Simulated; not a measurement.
# Calculated records

## Lattice dynamics of NbH2 (Fm-3m)

It takes space group Fm-3m (No. 225, cubic). The conventional cell has a = 4.518 Å, b = 4.518 Å, c = 4.518 Å, α = 90.00°, β = 90.00°, γ = 90.00°. Nb has 8 H at 1.96 Å nearest. Nearest to H lie 4 Nb at 1.96 Å. Farther neighbours are not listed.

```xyz
3
Lattice="0.0000 2.2589 2.2589 2.2589 0.0000 2.2589 2.2589 2.2589 0.0000" Properties=species:S:1:pos:R:3 pbc="T T T"
Nb    0.0000    0.0000    0.0000
H     1.1294    1.1294    1.1294
H     3.3883    3.3883    3.3883
```

```yaml
method: DFT PBEsol, scalar-relativistic, plane waves, PAW
program: unnamed code
settings_of_one_run: cutoff 420 eV, 16×16×16 k-mesh, 4×4×4 q-mesh, Methfessel-Paxton occupations, smearing width 0.15 eV
cost: 2 runs, 3 min in all on 4 threads of Arm Neoverse V2, shared host (the runs of this entry)
notes: With no gap, or one that is small against the smearing, the frequencies hang on the k mesh and the smearing, most of all near Kohn anomalies. The phonon runs are without spin polarisation, although the cell has an odd electron count. These are harmonic frequencies at zero temperature: anharmonic shifts, linewidths and thermal expansion are left out.
space_group_within_0p01_a: Fm-3m
volume_per_atom: 7.68 Å³
electronic_character: no gap on this mesh
highest_optical_mode_at_the_zone_centre_no_lo_to_term: 1299 cm⁻¹
lowest_optical_zone_centre_mode: 1111 cm⁻¹
lowest_mode_on_the_q_mesh_acoustic_modes_at_gamma_apart: 93.4 cm⁻¹
highest_frequency_on_the_path_or_at_a_solved_wavevector: 1402 cm⁻¹
zero_point_energy_per_atom: 167 meV
heat_capacity_at_300_k: 9.36 J/(mol atoms K)
vibrational_entropy_at_300_k: 11.3 J/(mol atoms K)
debye_temperature_second_moment: 1926 K
imaginary_modes_on_the_4x4x4_q_mesh: none
```

The structure is a minimum as far as tested: no mode is imaginary at the 8 irreducible wavevectors of the 4×4×4 mesh, and the softest away from the acoustic zeros lies at 93 cm⁻¹. The optical modes at Γ span 1111 to 1299 cm⁻¹.

[Logs are printed without paths, hosts, clocks, repeated set-up lines and the standing remarks that a program may print on its own settings, such as how far it seeks lower states.]

[Hosts, paths, dates, database ids (printed as entryN), source tags and the programs' standing remarks are cut or masked in the printed files.]
